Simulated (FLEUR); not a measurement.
# How the basis cutoff moves the magnetism of TiCo3

Aim: see how far the moments and order energies of TiCo3 move with the basis cutoff, and what each rung costs.

Main program and level: FLEUR MaX-R8.1; PBE; all-electron FLAPW, Dirac cores, scalar-relativistic bands.

## (1) The structure

Symmetry: Pm-3m, No. 221, cubic system. Conventional cell: a = 3.571 Å, b = 3.571 Å, c = 3.571 Å, α = 90.00°, β = 90.00°, γ = 90.00°. Nearest to Ti lie 12 Co at 2.53 Å. Nearest to Co lie 4 Ti at 2.53 Å and 8 Co at 2.53 Å. Farther neighbours are not listed.

Structure file:

```cif
data_structure
_symmetry_space_group_name_H-M 'P 1'
_symmetry_Int_Tables_number 1
_cell_length_a 3.5710
_cell_length_b 3.5710
_cell_length_c 3.5710
_cell_angle_alpha 90.000
_cell_angle_beta 90.000
_cell_angle_gamma 90.000
_cell_volume 45.54
loop_
_atom_site_label
_atom_site_type_symbol
_atom_site_fract_x
_atom_site_fract_y
_atom_site_fract_z
_atom_site_occupancy
Ti1 Ti 0.00000 0.00000 0.00000 1
Co2 Co 0.00000 0.50000 0.50000 1
Co3 Co 0.50000 0.00000 0.50000 1
Co4 Co 0.50000 0.50000 0.00000 1
```

## (2) Rung 1 (Kmax 2.16 1/bohr), start ferro +++

The ladder starts at a small basis and climbs, to see from where on the results stand still.

inpgen writes inp.xml from crystal.txt; cutoffs, mixing, functional, smearing and local orbitals are then set in the file. The k list default-1 (kpts.xml, not shown) is a Γ-centred 8×8×8 mesh; where the ranks do not divide the number of points, some are split in two of half the weight.

The input, inp.xml:

```
<?xml version="1.0" encoding="UTF-8" standalone="no"?>
<fleurInput fleurInputVersion="0.39">
   <comment>
      TiCo3
   </comment>
   <calculationSetup>
      <cutoffs Kmax="2.16" Gmax="6.5" GmaxXC="6.5" numbands="0"/>
      <scfLoop itmax="90" minDistance="0.00002" maxIterBroyd="15" imix="Anderson" alpha="0.05" precondParam="0.0" spinf="2.0" sdNocoIR="T"/>
      <coreElectrons ctail="T" frcor="F" kcrel="0" coretail_lmax="0"/>
      <xcFunctional name="pbe" relativisticCorrections="F"/>
      <magnetism jspins="2"/>
      <soc l_soc="F" theta="0.0" phi="0.0" spav="F"/>
      <expertModes spex="0" secvar="F"/>
      <geometryOptimization l_f="F" forcealpha="1.0" forcemix="BFGS" epsdisp="0.00001" epsforce="0.00001"/>
      <ldaU l_linMix="F" mixParam="0.05" spinf="1.0"/>
   </calculationSetup>
   <cell>
      <bzIntegration valenceElectrons="63.0" mode="hist" fermiSmearingEnergy="0.00183747">
         <kPointListSelection listName="default-1"/>
         <xi:include xmlns:xi="http://www.w3.org/2001/XInclude" href="kpts.xml"> </xi:include>
      </bzIntegration>
      <xi:include xmlns:xi="http://www.w3.org/2001/XInclude" href="sym.xml"> </xi:include>
      <bulkLattice scale="1.0">
         <bravaisMatrix>
            <row-1>    6.7482119909465998     0.0000000000000000     0.0000000000000000</row-1>
            <row-2>    0.0000000000000000     6.7482119909465998     0.0000000000000000</row-2>
            <row-3>    0.0000000000000000     0.0000000000000000     6.7482119909465998</row-3>
         </bravaisMatrix>
      </bulkLattice>
   </cell>
   <atomSpecies>
      <species name="Titanium (Ti)" element="Ti" atomicNumber="22">
         <mtSphere radius="2.33" gridPoints="771" logIncrement="0.016"/>
         <atomicCutoffs lmax="8" lnonsphr="6"/>
         <electronConfig flipSpins="F">
            <coreConfig>(1s1/2) (2s1/2) (2p1/2) (2p3/2)</coreConfig>
            <valenceConfig>(3s1/2) (3p1/2) (3p3/2) (4s1/2) (3d3/2) (3d5/2)</valenceConfig>
            <stateOccupation state="(3d3/2)" spinUp="0.400000" spinDown="0.400000"/>
            <stateOccupation state="(3d5/2)" spinUp="0.600000" spinDown="0.600000"/>
         </electronConfig>
         <energyParameters s="4" p="4" d="3" f="4"/>
         <lo type="SCLO" l="0" n="3" eDeriv="0"/>
         <lo type="SCLO" l="1" n="3" eDeriv="0"/>
      </species>
      <species name="Cobalt (Co2.000" element="Co" atomicNumber="27">
         <mtSphere radius="2.33" gridPoints="771" logIncrement="0.016"/>
         <atomicCutoffs lmax="8" lnonsphr="6"/>
         <electronConfig flipSpins="F">
            <coreConfig>(1s1/2) (2s1/2) (2p1/2) (2p3/2)</coreConfig>
            <valenceConfig>(3s1/2) (3p1/2) (3p3/2) (4s1/2) (3d3/2) (3d5/2)</valenceConfig>
            <stateOccupation state="(3d3/2)" spinUp="1.5" spinDown="1.3"/>
            <stateOccupation state="(3d5/2)" spinUp="3.0" spinDown="1.2"/>
         </electronConfig>
         <energyParameters s="4" p="4" d="3" f="4"/>
         <lo type="SCLO" l="0" n="3" eDeriv="0"/>
         <lo type="SCLO" l="1" n="3" eDeriv="0"/>
      </species>
   </atomSpecies>
   <atomGroups>
      <atomGroup species="Titanium (Ti)">
         <relPos label="                   1">.0000000000 .0000000000 .0000000000</relPos>
         <force calculate="T" relaxXYZ="TTT"/>
      </atomGroup>
      <atomGroup species="Cobalt (Co2.000">
         <relPos label="                   2">.0000000000 1.000/2.000 1.000/2.000</relPos>
         <relPos label="                   3">1.000/2.000 .0000000000 1.000/2.000</relPos>
         <relPos label="                   4">1.000/2.000 1.000/2.000 .0000000000</relPos>
         <force calculate="T" relaxXYZ="TTT"/>
      </atomGroup>
   </atomGroups>
   <output dos="F" band="F" slice="F">
      <bandDOS minEnergy="-.5*Htr" maxEnergy="0.5*Htr" sigma="0.015" storeEVData="T"/>
      <plotting iplot="0" polar="F">
         <plot TwoD="T" vec1="  1.0  0.0  0.0" vec2="  0.0  1.0  0.0" vec3="  0.0  0.0  1.0" zero="  0.0  0.0  0.0" file="plot"/>
      </plotting>
      <moessbauerParams electricFieldGradient="F" isomerShift="F" coreHyperfine="F" valenceHyperfine="F"/>
   </output>
</fleurInput>
```

The input, crystal.txt:

```
TiCo3
&input film=F cartesian=F /
3.57100000000  0.00000000000  0.00000000000
0.00000000000  3.57100000000  0.00000000000
0.00000000000  0.00000000000  3.57100000000
1.8897261246
1.0 1.0 1.0

4
22 0.00000000000  0.00000000000  0.00000000000
27 0.00000000000  0.50000000000  0.50000000000 : 2.000
27 0.50000000000  0.00000000000  0.50000000000 : 2.000
27 0.50000000000  0.50000000000  0.00000000000 : 2.000

&kpt div1=8 div2=8 div3=8 gamma=T /
```

On the command line:

```
OMP_NUM_THREADS=1 inpgen -f crystal.txt > inpgen.log  # inp.xml is then edited as shown
OMP_NUM_THREADS=1 mpirun -n 4 fleur_MPI > fleur.log
```

Log:

```text
Welcome to FLEUR        (www.flapw.de)
      MaX-Release 8.1          (www.max-centre.eu)

 ========== k-point set info ==========
 Selected k-point list: default-1
 k-point list type: mesh
 0 x 0 x 0
 Number of k points: 36

 ------------Calculation Setup---------------------------
 Number of MPI-tasks      :            4
 Number of PE/node        :            4
 Number of OMP-threads    :            1
 k-points in parallel     :            4
 pe's per k-point         :            1
 No of k-point loops      :            9
 Eigenvalue solver        :       lapack
 Number of basis functions:           84
 Approximate size of matrices (H+S) per k-point:         0.000 GB
 --------------------------------------------------------
 Iteration:     1   Distance:      63.43038100 me/bohr^3
 Iteration:     2   Distance:      46.68764909 me/bohr^3
 Iteration:     3   Distance:      33.01351077 me/bohr^3
 Iteration:     4   Distance:      31.09983489 me/bohr^3
 Iteration:     5   Distance:      18.27739367 me/bohr^3
 Iteration:     6   Distance:      25.15365011 me/bohr^3
 Iteration:     7   Distance:      19.13518971 me/bohr^3
 Iteration:     8   Distance:      13.00803649 me/bohr^3
 Iteration:     9   Distance:      13.34694828 me/bohr^3
 Iteration:    10   Distance:       8.60638155 me/bohr^3
[... 19 iterations left out ...]
 Iteration:    30   Distance:       0.00305228 me/bohr^3
 Iteration:    31   Distance:       0.00294782 me/bohr^3
 Iteration:    32   Distance:       0.00236632 me/bohr^3
 Iteration:    33   Distance:       0.00067136 me/bohr^3
 Iteration:    34   Distance:       0.00034447 me/bohr^3
 Iteration:    35   Distance:       0.00021328 me/bohr^3
 Iteration:    36   Distance:       0.00011747 me/bohr^3
 Iteration:    37   Distance:       0.00002402 me/bohr^3
 Iteration:    38   Distance:       0.00007525 me/bohr^3
 Iteration:    39   Distance:       0.00000765 me/bohr^3

 ********************************************************************
 Run finished successfully
 Stop message:
   all done
 ********************************************************************

--- out.xml (last complete iteration) ---
<iteration numberForCurrentRun="   39" overallNumber="   39">
         [... left out ...]
         <bandgap value="0.0000004580" units="eV"/>
         <sumValenceSingleParticleEnergies value="-57.9470377630" units="Htr"/>
         <FermiEnergy value="0.2895932704" units="Htr"/>
         <valenceDensity>
            <mtCharges spin="1">
               <mtCharge atomType="1" total="4.9793769" s="1.1213444" p="3.0586762" d="0.7176906" f="0.0537782"/>
               <mtCharge atomType="2" total="8.0133235" s="1.2331115" p="3.1797665" d="3.5466286" f="0.0313608"/>
            </mtCharges>
            <mtCharges spin="2">
               <mtCharge atomType="1" total="4.9793773" s="1.1213444" p="3.0586763" d="0.7176909" f="0.0537783"/>
               <mtCharge atomType="2" total="8.0133238" s="1.2331115" p="3.1797666" d="3.5466287" f="0.0313608"/>
            </mtCharges>
            <spinDependentCharge spin="1" total="31.4999992" interstitial="2.4806517" mtSpheres="29.0193475"/>
            <spinDependentCharge spin="2" total="31.5000008" interstitial="2.4806522" mtSpheres="29.0193486"/>
            <totalCharge value="63.0000000000"/>
         </valenceDensity>
         [... left out ...]
         <magneticMomentsInMTSpheres units="muBohr">
            <globalMagMoment atomType="1" vec="0.00000   0.00000   0.00000"/>
            <localMagMoment atomType="1" vec="0.00000   0.00000   0.00000"/>
            <globalMagMoment atomType="2" vec="0.00000   0.00000   0.00000"/>
            <localMagMoment atomType="2" vec="0.00000   0.00000   0.00000"/>
         </magneticMomentsInMTSpheres>
         [... left out ...]
         <totalEnergy value="    -5032.8753024956" units="Htr">
            <sumOfEigenvalues value="    -2917.2386545012">
               <coreElectrons value="-2859.2916167382"/>
               <valenceElectrons value="-57.9470377630"/>
            </sumOfEigenvalues>
            <densityCoulombPotentialIntegral value="-7736.0856793490"/>
            <densityEffectivePotentialIntegral value="-8022.4851299104"/>
            <chargeDenXCDenIntegral value="-220.6623182068"/>
            <FockExchangeEnergyValence value="0.0000000000"/>
            <FockExchangeEnergyCore value="0.0000000000"/>
         [... left out ...]
            <tkbTimesEntropy value="0.0014886786"/>
            <freeEnergy value="-5032.8767911742"/>
            <extrapolationTo0K value="-5032.8760468349"/>
         </totalEnergy>
         <densityConvergence units="me/bohr^3">
            <chargeDensity spin="1" distance="0.0000039984"/>
            <chargeDensity spin="2" distance="0.0000040728"/>
            <overallChargeDensity distance="0.0000025615"/>
            <spinDensity distance="0.0000076544"/>
         </densityConvergence>
      </iteration>
```

Elapsed: 17 s, on 4 MPI ranks of Intel Xeon Platinum 8488C (Sapphire Rapids), shared host; peak memory 0.24 GiB.

The spin moment in the muffin-tin sphere vanishes on all atoms.

Read from the output:

```
free energy                                                       : -136951.5543 eV
program's band gap on this mesh (in a metal only a level spacing) : 4.58e-7 eV
final state                                                       : non-magnetic
```

After 39 cycles the seed has died away: no moment is left.

## (3) Rung 1 (Kmax 2.16 1/bohr), start ferri ++-

The second start gives the energy difference between the two end states, the quantity that is followed up the ladder.

inp.xml, as its differences from that of step 2:

```diff
@@ -57,2 +57,15 @@
       </species>
+      <species name="Cobalt (Co-2.000" element="Co" atomicNumber="27">
+         <mtSphere radius="2.33" gridPoints="771" logIncrement="0.016"/>
+         <atomicCutoffs lmax="8" lnonsphr="6"/>
+         <electronConfig flipSpins="F">
+            <coreConfig>(1s1/2) (2s1/2) (2p1/2) (2p3/2)</coreConfig>
+            <valenceConfig>(3s1/2) (3p1/2) (3p3/2) (4s1/2) (3d3/2) (3d5/2)</valenceConfig>
+            <stateOccupation state="(3d3/2)" spinUp="1.3" spinDown="1.5"/>
+            <stateOccupation state="(3d5/2)" spinUp="1.2" spinDown="3.0"/>
+         </electronConfig>
+         <energyParameters s="4" p="4" d="3" f="4"/>
+         <lo type="SCLO" l="0" n="3" eDeriv="0"/>
+         <lo type="SCLO" l="1" n="3" eDeriv="0"/>
+      </species>
    </atomSpecies>
@@ -66,2 +79,5 @@
          <relPos label="                   3">1.000/2.000 .0000000000 1.000/2.000</relPos>
+         <force calculate="T" relaxXYZ="TTT"/>
+      </atomGroup>
+      <atomGroup species="Cobalt (Co-2.000">
          <relPos label="                   4">1.000/2.000 1.000/2.000 .0000000000</relPos>
```

crystal.txt, as its differences from that of step 2:

```diff
@@ -12,3 +12,3 @@
 27 0.50000000000  0.00000000000  0.50000000000 : 2.000
-27 0.50000000000  0.50000000000  0.00000000000 : 2.000
+27 0.50000000000  0.50000000000  0.00000000000 : -2.000
```

Log:

```text
[banner, memory and clock lines left out]
Welcome to FLEUR        (www.flapw.de)
      MaX-Release 8.1          (www.max-centre.eu)

 ========== k-point set info ==========
 Selected k-point list: default-1
 k-point list type: mesh
 0 x 0 x 0
 Number of k points: 76

 [... set-up left out ...]
 Iteration:     1   Distance:      64.35110402 me/bohr^3
 Iteration:     2   Distance:      47.20338019 me/bohr^3
 Iteration:     3   Distance:      35.04475957 me/bohr^3
 Iteration:     4   Distance:      31.48462788 me/bohr^3
 Iteration:     5   Distance:      18.72803003 me/bohr^3
 Iteration:     6   Distance:      21.91909666 me/bohr^3
 Iteration:     7   Distance:      49.01146340 me/bohr^3
 Iteration:     8   Distance:      46.23656772 me/bohr^3
[... lines left out ...]
[... 23 iterations left out ...]
[... lines left out ...]
 Iteration:    38   Distance:       0.00020312 me/bohr^3
 Iteration:    39   Distance:       0.00037420 me/bohr^3
 Iteration:    40   Distance:       0.00009292 me/bohr^3
 Iteration:    41   Distance:       0.00004655 me/bohr^3
 Iteration:    42   Distance:       0.00003523 me/bohr^3
 Iteration:    43   Distance:       0.00000843 me/bohr^3

 ********************************************************************
 Run finished successfully
 Stop message:
   all done
 ********************************************************************

--- out.xml (last complete iteration) ---
<iteration numberForCurrentRun="   43" overallNumber="   43">
         [... left out ...]
         <bandgap value="0.0000003815" units="eV"/>
         <sumValenceSingleParticleEnergies value="-57.9470408141" units="Htr"/>
         <FermiEnergy value="0.2895932115" units="Htr"/>
         [... left out ...]
         <magneticMomentsInMTSpheres units="muBohr">
            <globalMagMoment atomType="1" vec="0.00000   0.00000   0.00000"/>
            <globalMagMoment atomType="2" vec="0.00000   0.00000   0.00000"/>
            <globalMagMoment atomType="3" vec="0.00000   0.00000   0.00000"/>
         </magneticMomentsInMTSpheres>
         [... left out ...]
         <totalEnergy value="    -5032.8753015428" units="Htr">
            <sumOfEigenvalues value="    -2917.2386616350">
               <coreElectrons value="-2859.2916208209"/>
               <valenceElectrons value="-57.9470408141"/>
            </sumOfEigenvalues>
         [... left out ...]
            <freeEnergy value="-5032.8767902265"/>
            <extrapolationTo0K value="-5032.8760458846"/>
         </totalEnergy>
         <densityConvergence units="me/bohr^3">
            <chargeDensity spin="1" distance="0.0000047609"/>
            <chargeDensity spin="2" distance="0.0000043014"/>
            <overallChargeDensity distance="0.0000033674"/>
            <spinDensity distance="0.0000084260"/>
         </densityConvergence>
      </iteration>
```

The job ended after 26 s (4 MPI ranks; peak memory 0.27 GiB; 1.7 min of CPU time).

The spin moment in the muffin-tin sphere vanishes on all atoms.

This step gave:

| Quantity | Value |
| --- | --- |
| free energy | -136951.5543 eV |
| program's band gap on this mesh (in a metal only a level spacing) | 3.82e-7 eV |
| final state | non-magnetic |

This start lies +0.0 meV a seeded atom from the first; its moments have collapsed.

## (4) Rung 2 (Kmax 2.7 1/bohr), start ferro +++

inp.xml, as its differences from that of step 3:

```diff
@@ -6,3 +6,3 @@
    <calculationSetup>
-      <cutoffs Kmax="2.16" Gmax="6.5" GmaxXC="6.5" numbands="0"/>
+      <cutoffs Kmax="2.7" Gmax="8.1" GmaxXC="8.1" numbands="0"/>
       <scfLoop itmax="90" minDistance="0.00002" maxIterBroyd="15" imix="Anderson" alpha="0.05" precondParam="0.0" spinf="2.0" sdNocoIR="T"/>
@@ -57,15 +57,2 @@
       </species>
-      <species name="Cobalt (Co-2.000" element="Co" atomicNumber="27">
-         <mtSphere radius="2.33" gridPoints="771" logIncrement="0.016"/>
-         <atomicCutoffs lmax="8" lnonsphr="6"/>
-         <electronConfig flipSpins="F">
-            <coreConfig>(1s1/2) (2s1/2) (2p1/2) (2p3/2)</coreConfig>
-            <valenceConfig>(3s1/2) (3p1/2) (3p3/2) (4s1/2) (3d3/2) (3d5/2)</valenceConfig>
-            <stateOccupation state="(3d3/2)" spinUp="1.3" spinDown="1.5"/>
-            <stateOccupation state="(3d5/2)" spinUp="1.2" spinDown="3.0"/>
-         </electronConfig>
-         <energyParameters s="4" p="4" d="3" f="4"/>
-         <lo type="SCLO" l="0" n="3" eDeriv="0"/>
-         <lo type="SCLO" l="1" n="3" eDeriv="0"/>
-      </species>
    </atomSpecies>
@@ -79,5 +66,2 @@
          <relPos label="                   3">1.000/2.000 .0000000000 1.000/2.000</relPos>
-         <force calculate="T" relaxXYZ="TTT"/>
-      </atomGroup>
-      <atomGroup species="Cobalt (Co-2.000">
          <relPos label="                   4">1.000/2.000 1.000/2.000 .0000000000</relPos>
```

crystal.txt, as its differences from that of step 3:

```diff
@@ -12,3 +12,3 @@
 27 0.50000000000  0.00000000000  0.50000000000 : 2.000
-27 0.50000000000  0.50000000000  0.00000000000 : -2.000
+27 0.50000000000  0.50000000000  0.00000000000 : 2.000
```

Log:

```text
[banner, memory and clock lines left out]
Welcome to FLEUR        (www.flapw.de)
      MaX-Release 8.1          (www.max-centre.eu)

 ========== k-point set info ==========
 Selected k-point list: default-1
 k-point list type: mesh
 0 x 0 x 0
 Number of k points: 36

 [... set-up left out ...]
 Iteration:     1   Distance:      26.00754722 me/bohr^3
 Iteration:     2   Distance:      24.54777093 me/bohr^3
 Iteration:     3   Distance:      13.86453192 me/bohr^3
 Iteration:     4   Distance:      18.26584204 me/bohr^3
 Iteration:     5   Distance:      12.22762658 me/bohr^3
[...]
<sumOfEigenvalues value="    -2906.7464422203">
               <coreElectrons value="-2853.8706912477"/>
               <valenceElectrons value="-52.8757509726"/>
            </sumOfEigenvalues>
         [... left out ...]
            <freeEnergy value="-5034.0165733164"/>
            <extrapolationTo0K value="-5034.0159175055"/>
         </totalEnergy>
         <densityConvergence units="me/bohr^3">
            <chargeDensity spin="1" distance="0.0000087910"/>
            <chargeDensity spin="2" distance="0.0000157190"/>
            <overallChargeDensity distance="0.0000161765"/>
            <spinDensity distance="0.0000196738"/>
         </densityConvergence>
      </iteration>
```

It took 15 s on 4 MPI ranks; peak memory 0.24 GiB; 57 s of CPU time.

Numbers from this step:

* free energy: -136982.5693 eV
* program's band gap on this mesh (in a metal only a level spacing): 0 eV
* magnetization: 2.522 μB
* final state: ferromagnetic, with opposed induced moments
* largest moment: 1.022 μB

The largest moment moves by +1.02 μB from rung 1, at 0.86 times its CPU time.

(Part 1 of 3 ends here.)

[Logs and program files are shortened in this print: banners, set-up blocks, solver, clock and traceback lines can be left out without a mark of their own.]

[Logs are printed without paths, hosts, clocks, repeated set-up lines and the standing remarks that a program may print on its own settings, such as how far it seeks lower states.]

[Hosts, paths, dates, database ids (printed as entryN), source tags and the programs' standing remarks are cut or masked in the printed files.]

[Where a cell is said to come from a database of computed structures, the database is the Materials Project.]
